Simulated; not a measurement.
# Angle-resolved view of the (001) face of hcp Ru (7-atom slab), part 2 of 2

How far below the vacuum do the levels of the (001) face of hcp Ru (7-atom slab) lie, and where along the normal do they sit?

From the literature, measured:
- Core-level shift, Ru 3d5/2 first-layer atoms (RuS1) relative to bulk: -390 meV (high-resolution XPS; clean Ru(0001) single crystal; 300 K). “Photoemission Investigation of Oxygen Intercalated Epitaxial Graphene on Ru(0001)”, 2018, arxiv:1802.00075.
- Band energy, upward dispersing band B around Gamma relative to Fermi level: -6 eV (ARPES, 40 eV photons; clean single-crystal surface; 300 K; Rounded band position; surface has residual carbon contamination). “Electronic band structure of ultimately thin silicon oxide on Ru(0001)”, 2019, arxiv:1902.04514.
- Core-level shift, Ru 3d5/2 first-layer atom S1 relative to bulk, clean surface: -371 meV (high-resolution XPS; clean single-crystal surface). “O- and H- induced surface core level shifts on Ru(0001): Prevalence of the additivity rule”, 2008, arxiv:0810.2977.

DFT, PBEsol, plane-wave PAW, scalar-relativistic; PAW set soft_1.

So far, work function, upper face (eV): step 2 (relaxing the atoms) 5.17.

### 3. Layer-resolved bands, DOS and potential (continued)

A(k,E), top over k along the path and E. Zero: Fermi level.

Ten even steps from '_' (0.01 eV⁻¹) to '@' (4.62 eV⁻¹), each cell a mean:
```
::::==--....::::..::..--..::::..__..--++::..........____..::
______..----::::--::==--::--==::----==--::::::::::::..______
........::::----::::::..::....::::==--::::......::--::......
__________..::--==--====--====------::::..::....____--..____
::::..____..::::--==::::::::::====..::--::....----::::==::::
____::::..::--==------::..::----======::..----....::..::..__
::==**%%++--::--++====------==++**##++--==::........--..----
##++--::++------==##**%%@@%%****##====++--::....::::::==++##
------::::==----====########%%++::::--::::::::::::..__..::--
..::::::::--++==::::==######++::::::______........::----::..
____..::::::....::==--______::==--::............::..::::____
::----::..::::--==::__________..====--::..________..--::--::
**++==----::====..________________::::..::::::::::::..::==**
++==========--::..________________....::--::......::::--++++
::--------====--::..____________--::--::..::::--::--::--::::
..::::======::::::--..______..--::::----::........__::::::..
......______......::----::----::::....::----......====::....
______________..__..::::::::::..__..::::--========--..______
________________..__..........__....________::::..__________
__________________..____..____..____________________________
____________________....__....______________________________
________________________..__________________________________
```
Columns: k along the path (Å⁻¹) from 0 to 3.66; rows upwards: E (eV) from -7.7 to 0.458.

A(k,E), middle over k along the path and E. Zero: Fermi level.

Ten even steps from '_' (0.0 eV⁻¹) to '@' (7.7 eV⁻¹), each cell a mean:
```
__..::..____::..........__......____::==::..______..________
______....__..::......::::::::....::----..............______
........::::..::::....__....__....::==............::........
__________..::::::::::::::::::..::==::..::::....__..::..____
====::____....----::::------::--==::..--::....::--::::======
____----....::--------......::====--::::..::--::::::..______
____..--==------==++============----==--==::....____::..____
____..::::------==++++++++++++++++==::--....____......::..__
****++==----::--====##%%@@@@%%++------::............__..==**
::::::::::------::--==**++**==--::::______........::------::
______..::::....::==--______::==----........______....::____
--::::....::::====::__________..--====--..________..::::::--
::==----::::==--..________________..::::--==--------::::==::
##==--------....____________________..::::::::--::..::==++##
::------------::..______________........__............::::::
....--++++++::::::..__________....::--::..........__::::....
......______::__..--::........::::....::----..__..--==--::..
______________..__..::--::----..__..::--====++==++==..______
________________..____........__....______..::--::__________
________________....____________..__________________________
__________________..__________..____________________________
____________________..______..______________________________
```
Columns: k along the path (Å⁻¹) from 0 to 3.66; rows upwards: E (eV) from -7.7 to 0.458.

Peaks of A(k,E) at the labelled points: for each region the eleven nearest the zero at most, each over 6 % of that point's highest, and the highest may be left out; weight and spread sum the levels within three half widths or 0.3 eV, so near peaks share levels. Peaks of the spectral function, the first 40 of 74 rows:

```tsv
point	weight on	E (eV)	A (1/eV)	weight near the peak	rms spread of levels (eV)
K	total	-3.96	9.91	5	0.12
K	total	-3.82	7.941	4	0.102
K	total	-2.84	15.02	5	0.091
K	total	-2.68	14.28	5	0.091
K	total	-2.2	22.78	4	0.018
K	total	-1.18	11	3	0.063
K	total	-1.08	8.59	3	0.063
K	total	-0.48	6.446	1	0
K	total	0.46	7.169	3	0.111
K	top	-4.08	6.837	1.65	0.079
K	top	-2.9	2.222	0.956	0.1
K	top	-2.84	2.283	0.956	0.1
K	top	-2.68	3.39	0.956	0.1
K	top	-2.2	10.97	1.939	0.018
K	top	-1.22	1.924	0.624	0.073
K	top	-1.08	2.441	0.624	0.073
K	top	-0.48	1.99	0.31	0
K	top	0.46	2.723	1.368	0.105
K	middle	-4.44	6.003	2.968	0.164
K	middle	-4.18	2.482	1.575	0.212
K	middle	-3.96	3.737	1.668	0.132
K	middle	-3.82	6.208	1.383	0.073
K	middle	-2.82	10.59	3.051	0.084
K	middle	-2.68	7.38	3.051	0.084
K	middle	-2.22	0.97	0.12	0.003
K	middle	-1.18	7.939	1.749	0.05
K	middle	-0.48	2.432	0.375	0
K	middle	0.46	1.713	0.26	0.052
Γ	total	-2.72	29.33	10	0.112
Γ	total	-2.36	21.38	6	0.093
Γ	total	-2.16	15.88	8	0.156
Γ	total	-1.98	14.56	4	0.092
Γ	total	-1.68	7.051	1	0
Γ	total	-1.2	13.08	2	0
Γ	total	-0.7	13.14	3	0.117
Γ	total	-0.46	7.196	3	0.117
Γ	total	0	12.84	2	0
Γ	top	-2.72	6.288	2.564	0.115
Γ	top	-2.36	6.568	2.094	0.092
Γ	top	-2.16	5.739	2.511	0.14
```

The DOS has structure finer than the step of the table below, so its rows give means over 0.5 eV, whole bins alone (the curve runs from -9.72 to 0.175 eV). Peaks (eV: height): total -5.62: 10.1, -4.72: 9.68, -4.03: 11.3, -1.82: 13.2; Ru 4d -5.42: 8.54, -4.72: 8.55, -4.03: 10.4, -1.93: 12.1; Ru 5s -7.12: 0.520, -5.62: 1.59, -3.92: 0.628, -1.73: 0.811; Ru 5p* -4.72: 0.198, -4.03: 0.266, -1.52: 0.335, -0.62: 0.274.

* holds the states left over by the projection beside any projected weight of its own. The DOS by E, zero at the Fermi level; means over each step; values in states/eV/cell:

```tsv
E (eV)	total	Ru 4d	Ru 5s	Ru 5p*
-8.5	5.7e-5	0	5.6e-5	4.4e-7
-8.0	0.0718	2.0e-4	0.0708	7.7e-4
-7.5	0.284	0.00367	0.275	0.00570
-7.0	0.470	0.0175	0.438	0.0141
-6.5	1.32	0.594	0.693	0.0303
-6.0	6.62	5.19	1.35	0.0881
-5.5	9.71	8.19	1.38	0.144
-5.0	8.60	7.38	1.06	0.161
-4.5	7.71	6.98	0.559	0.163
-4.0	9.57	8.82	0.527	0.221
-3.5	7.04	6.41	0.467	0.162
-3.0	9.44	8.89	0.398	0.158
-2.5	10.8	10.2	0.416	0.188
-2.0	12.5	11.7	0.569	0.284
-1.5	10.2	9.15	0.679	0.324
-1.0	7.21	6.52	0.466	0.225
-0.5	6.88	6.13	0.495	0.250
```

Sums over each group's atoms; a table of it gives point samples, which can step over narrow peaks. Table of DOS of the group by E, zero at the Fermi level; 7 of 10 lines; values in states/eV:

```tsv
E (eV)	other layers: Ru 4d	layer 1: Ru 4d	middle: Ru 4d	layer 3: Ru 4d	layer 2: Ru 4d	other layers: Ru 5s	layer 1: Ru 5s
-8.5	0	0	0	0	0	0	0
-8.0	7.6e-5	2.2e-5	4.2e-6	4.7e-6	4.9e-5	0.0239	0.00178
-7.5	0.00143	3.1e-4	2.2e-4	2.4e-4	8.8e-4	0.111	0.0111
-7.0	0.00662	0.00165	0.00244	0.00204	0.00293	0.191	0.0230
-6.5	0.118	0.0124	0.0419	0.0479	0.0577	0.247	0.0381
-6.0	2.26	0.291	0.763	0.905	1.06	0.573	0.0868
-5.5	3.67	0.632	1.06	1.37	1.67	0.585	0.169
-5.0	3.03	0.942	1.07	0.846	1.24	0.469	0.209
-4.5	2.69	0.726	1.26	0.854	1.11	0.199	0.0679
-4.0	4.12	1.28	1.18	1.62	1.21	0.251	0.0926
-3.5	2.84	0.932	0.948	0.944	0.964	0.224	0.0813
-3.0	3.80	1.13	1.54	1.31	1.36	0.166	0.0799
-2.5	4.21	1.50	1.19	1.40	1.31	0.173	0.0731
-2.0	5.01	2.30	1.63	1.39	1.33	0.232	0.0988
-1.5	3.78	1.50	1.30	1.27	1.00	0.282	0.139
-1.0	2.79	1.12	0.751	1.03	0.643	0.214	0.101
-0.5	2.62	1.19	1.00	0.727	0.703	0.234	0.135
0.0	2.78	1.22	0.929	0.729	0.826	0.182	0.129
```

This run's widths, added to any smearing of the DOS itself: Gaussian 0.15 eV, Lorentzian 0.05 eV plus 0.08 an eV of depth. Intensity against binding energy, zero at the Fermi level; values in % of the maximum within 13 eV:

```tsv
binding energy (eV)	21.2 eV	100 eV	1486.7 eV	5950 eV	9251.7 eV
-1.0	1.41	1.36	1.49	1.55	1.59
-0.5	2.40	2.35	2.50	2.59	2.64
0.0	34.0	34.4	34.3	34.6	34.9
0.5	57.3	58.8	57.9	59.4	60.8
1.0	57.6	57.4	59.4	61.1	62.1
1.5	77.7	76.7	80.5	82.9	84.3
2.0	99.9	99.7	99.7	99.2	98.6
2.5	81.9	77.3	85.5	86.1	85.4
3.0	67.0	60.0	73.5	75.8	75.7
3.5	54.6	49.7	59.7	62.5	63.6
4.0	62.4	56.3	68.7	72.1	73.3
4.5	53.1	47.6	59.4	63.6	65.9
5.0	53.3	49.2	59.7	66.1	71.0
5.5	47.4	40.5	56.6	65.5	72.1
6.0	29.8	24.6	37.3	45.8	52.7
6.5	10.7	9.58	13.7	19.0	23.8
7.0	4.22	4.37	5.54	8.85	12.2
7.5	2.38	2.54	3.12	5.19	7.32
8.0	1.57	1.57	1.97	2.96	3.96
8.5	1.14	1.07	1.37	1.81	2.23
9.0	0.870	0.804	1.03	1.29	1.52
9.5	0.691	0.634	0.810	0.986	1.14
```

Maxima picked by a test of local sharpness, so broad peaks and shoulders can be missing; peaks within 0.45 eV of a curve's cut are left out. Valence peaks, by row:

```tsv
photon energy (eV)	binding energy (eV)	height (% of the maximum within 13 eV)	main shell	its share (%)
21.2	4.75	55.61	Ru 4d	99.91
21.2	3.95	62.75	Ru 4d	99.93
21.2	2	100	Ru 4d	99.94
21.2	0.55	57.66	Ru 4d	99.9
21.2	0.2	56.15	Ru 4d	99.91
100	4.8	51.5	Ru 4d	92.34
100	3.95	56.76	Ru 4d	95.49
100	1.95	100	Ru 4d	96.9
100	0.55	59.26	Ru 4d	93.84
100	0.2	57.04	Ru 4d	94.4
1487	4.75	61.48	Ru 4d	97.86
1487	3.95	69.09	Ru 4d	98.67
1487	1.95	100	Ru 4d	98.98
1487	0.55	58.43	Ru 4d	98.29
1487	0.2	56.75	Ru 4d	98.53
5950	5.35	66.6	Ru 4d	85.29
5950	4.8	66.95	Ru 4d	88.15
5950	3.95	72.46	Ru 4d	92.77
5950	1.9	100	Ru 4d	93.95
5950	0.55	60.11	Ru 4d	91.17
5950	0.2	57.68	Ru 4d	92.41
9252	5.4	72.72	Ru 4d	73.89
9252	3.95	73.61	Ru 4d	86.61
9252	1.9	100	Ru 4d	88.69
9252	0.55	61.6	Ru 4d	84.01
9252	0.2	58.44	Ru 4d	86.12
```

The planar mean, electrostatic potential oscillates, so the rows of the table below give means over windows of 2.09 Å about each position, cut where the curve ends. Its maxima inside the range that stand out by 2 % of the span (Å: eV): 8.2: -3.00, 10.3: -2.29, 12.4: -1.75, 14.5: -1.75, 16.6: -2.29, 18.6: -3.00. Its minima: 7.2: -27.4, 9.1: -27.6, 11.3: -27.5, 13.4: -27.7, 15.5: -27.5, 17.7: -27.6, 19.7: -27.4.

From the Fermi level. The planar mean, electrostatic potential by z; means over each step:

```tsv
z (Å)	planar mean, electrostatic potential (eV)
1.04	5.13
3.13	5.12
5.22	3.71
7.31	-14.8
9.40	-15.0
11.49	-14.8
13.58	-14.8
15.67	-14.9
17.77	-15.2
19.85	-14.2
21.95	4.52
24.03	5.13
26.12	5.13
```

Shapes are the site's partial DOS without matrix elements, which overweights lines from ligand s bands. Table of intensity, Ru L-beta2 by emission energy less the core level's binding energy, zero at the Fermi level; read off at these points:

```tsv
emission energy less the core level's binding energy (eV)	intensity, Ru L-beta2 (% of the unpolarised maximum)
-9.500	7.76
-9.250	8.54
-9.000	9.46
-8.750	10.5
-8.500	11.8
-8.250	13.4
-8.000	15.2
-7.750	17.5
-7.500	20.3
-7.250	23.7
-7.000	27.9
-6.750	32.9
-6.500	38.8
-6.250	45.3
-6.000	52.1
-5.750	58.8
-5.500	64.7
-5.250	69.9
-5.000	74.3
-4.750	78.0
-4.500	81.2
-4.250	84.0
-4.000	86.5
-3.750	88.8
-3.500	91.1
-3.250	93.5
-3.000	96.0
-2.750	98.1
-2.500	99.6
-2.325	100.0
-2.250	99.9
-2.000	98.7
-1.750	95.9
-1.500	91.6
-1.250	86.1
-1.000	79.8
-0.750	73.0
-0.500	65.6
-0.250	57.6
0.000	49.4
0.250	41.4
0.500	34.3
0.750	28.4
1.000	23.8
1.250	20.1
```

Sums over each group's atoms; left-over states aren't shared out by site. Site centres, by row:

```tsv
group	element	shell	occupied states	centre of occupied part (eV)	centre up to the window's top (eV)
layer 1	Ru	5s	0.745	-3.349	-3.226
layer 1	Ru	4d	7.127	-2.642	-2.543
layer 2	Ru	5s	0.7032	-4.738	-4.706
layer 2	Ru	4d	7.07	-3.4	-3.315
layer 3	Ru	5s	0.7102	-4.529	-4.488
layer 3	Ru	4d	7.1	-3.153	-3.087
middle	Ru	5s	0.7083	-4.497	-4.437
middle	Ru	4d	7.104	-3.094	-3.013
other layers	Ru	5s	2.158	-4.19	-4.115
other layers	Ru	4d	21.3	-3.064	-2.979
```

The spectra weight each projected shell by its atomic cross section (Dirac–Hartree–Slater) and angular factor, for unpolarised light with the analyser at 45° from the beam. Broadening, on top of any smearing of the DOS itself: a Gaussian of 0.15 eV and a Lorentzian of 0.05 eV plus 0.08 times the binding energy (full widths), Fermi edge at 300 K. Each atom is damped by exp[−depth/(λ cos θ)], θ = 75° from the normal, λ from the universal curve. Curves are cut 10 eV under the photon energy, above any shell that the free atom's threshold puts out of reach, or at the lower edge of the window: 9.8 eV at 21.2 eV, 9.8 eV at 100 eV, 9.8 eV at 1486.7 eV, 9.8 eV at 5950 eV and 9.8 eV at 9251.7 eV. A star in tables and legends marks shells that hold the states left over by the projection (1.4 % of the filled ones), a stand-in for orbitals that the files don't project on. Dipole terms alone, which is rough above 3 keV; no background, satellites or final-state effects.

How the area divides among the shells (%):

```tsv
shell	21.2 eV	100 eV	1486.7 eV	5950 eV	9251.7 eV
Ru 5s	0.0	5.4	1.7	9.5	17.4
Ru 4d	99.9	94.3	98.2	90.0	81.9
```

Regions along c: top from 16.6 to 23.7 Å, middle from 10.3 to 16.5 Å.

States with weight above 0.08 nearest the zero at K of the zone, within the window kept, -7.9 to 0.5 eV (levels that the program groups as degenerate share a row):

```tsv
E (eV)	weight, total	weight, top	weight, middle
-2.68	1.00	0.23	0.53
-2.22	1.00	0.47	0.05
-2.22	1.00	0.47	0.07
-2.19	1.00	0.50	0.00
-2.19	1.00	0.50	0.00
-1.22	1.00	0.24	0.51
-1.17	1.00	0.03	0.94
-1.07	1.00	0.35	0.29
-0.49	1.00	0.31	0.38
0.46	1.00	0.38	0.25
```

States with weight above 0.08 nearest the zero at Γ of the zone, within the window kept, -7.9 to 0.5 eV (levels that the program groups as degenerate share a row):

```tsv
E (eV)	weight, total	weight, top	weight, middle
-2.39	1.00	0.32	0.33
-2.36	2.00	0.55	0.90
-2.29	1.00	0.47	0.06
-2.16	2.00	0.75	0.50
-1.98	2.00	0.42	1.16
-1.67	1.00	0.35	0.27
-1.20	2.00	0.42	1.15
-0.71	2.00	0.70	0.58
-0.46	1.00	0.29	0.41
-0.01	2.00	0.60	0.79
```

States with weight above 0.08 nearest the zero at M of the zone, within the window kept, -7.9 to 0.5 eV (levels that the program groups as degenerate share a row):

```tsv
E (eV)	weight, total	weight, top	weight, middle
-2.73	1.00	0.38	0.23
-2.44	1.00	0.33	0.34
-1.92	1.00	0.27	0.45
-1.51	1.00	0.18	0.63
-1.31	1.00	0.35	0.29
-1.27	1.00	0.29	0.41
-0.91	1.00	0.22	0.55
-0.43	1.00	0.33	0.33
-0.02	1.00	0.32	0.36
0.16	1.00	0.30	0.40
```

The largest force component on a free atom is 0.088 eV/Å, so the geometry isn't quite at rest for these settings. The work function differs by 0.04 eV from that of the relaxation's coarser mesh, a measure of the mesh error. At the Fermi level the DOS is 7.37 states/eV a cell, and on the broadened curves Ru 4d holds 92 % of the total there.

### 4. Results

| Item | Value |
| --- | --- |
| work function | 5.13 eV |
| states held at the top | -2.19 eV at K (50 % on each face); -2.19 eV at K (50 % on each face); -2.22 eV at K (47 % on each face) |
| Ru 4d centre of the filled part above −10 eV, from the plotted curve, layer 1 | -2.63 eV |
| Ru 4d centre of the filled part above −10 eV, from the plotted curve, middle | -3.08 eV |
| Ru 4d centre of the filled part above −10 eV, from the plotted curve, layer 3 | -3.15 eV |

The Fermi level of the (001) face of hcp Ru (7-atom slab) lies 5.13 eV below the vacuum. 3 levels of weight over 0.3 between −3.0 and 0.5 eV at the labelled points keep to the outer layers (over 36 % in the top region, under 6 % in the middle), as surface states do (in so thin a slab a quantum-well level with a node in the middle can look the same); of these the nearest to the zero is at -2.19 eV (K). At 21.2 eV the valence spectrum has its highest listed peaks within 9.35 eV at 0.2 eV (Ru 4d), 0.6 eV (Ru 4d), 2.0 eV (Ru 4d), 4.0 eV (Ru 4d) and 4.8 eV (Ru 4d). At 1486.7 eV the valence spectrum has its highest listed peaks within 9.35 eV at 0.2 eV (Ru 4d), 0.6 eV (Ru 4d), 1.9 eV (Ru 4d), 4.0 eV (Ru 4d) and 4.8 eV (Ru 4d). The shell named is the one with most of the intensity, cross sections included, not always the one with most states there. In the main run, from 1486.7 eV towards hard X-rays the Ru 5s share grows by 16 points, as its cross section falls more slowly with photon energy than those of the shells it gains on. No difference from the measured values is worked out, since they weren't matched one to one with these outputs. Small or evenly spaced maxima in the DOS and spectra can be ripples of the k-mesh or the slab's few quantum-well levels. The slab's own atoms span 12.6 Å, so bulk bands appear as a few quantum-well levels, and states of the two faces can mix.

Measured cost of the runs behind these results (PBEsol, Ru, 7 atoms, cutoff 420 eV), all on 4 threads of Intel Xeon at 2.50GHz (Skylake/Cascade Lake), shared host:

| run | k-mesh | wall time |
| --- | --- | --- |
| relaxation of atoms | 12×12×1 | 49 s |
| SCF, states at listed k-points and DOS | 18×18×1 | 56 s |

[Logs are printed without paths, hosts, clocks, repeated set-up lines and the standing remarks that a program may print on its own settings, such as how far it seeks lower states.]

[Hosts, paths, dates, database ids (printed as entryN), source tags and the programs' standing remarks are cut or masked in the printed files.]

[Maps of the electrostatic potential energy from the program leave out the sawtooth potential of an applied field or a dipole correction, so their vacuum need not be flat; work functions include it.]
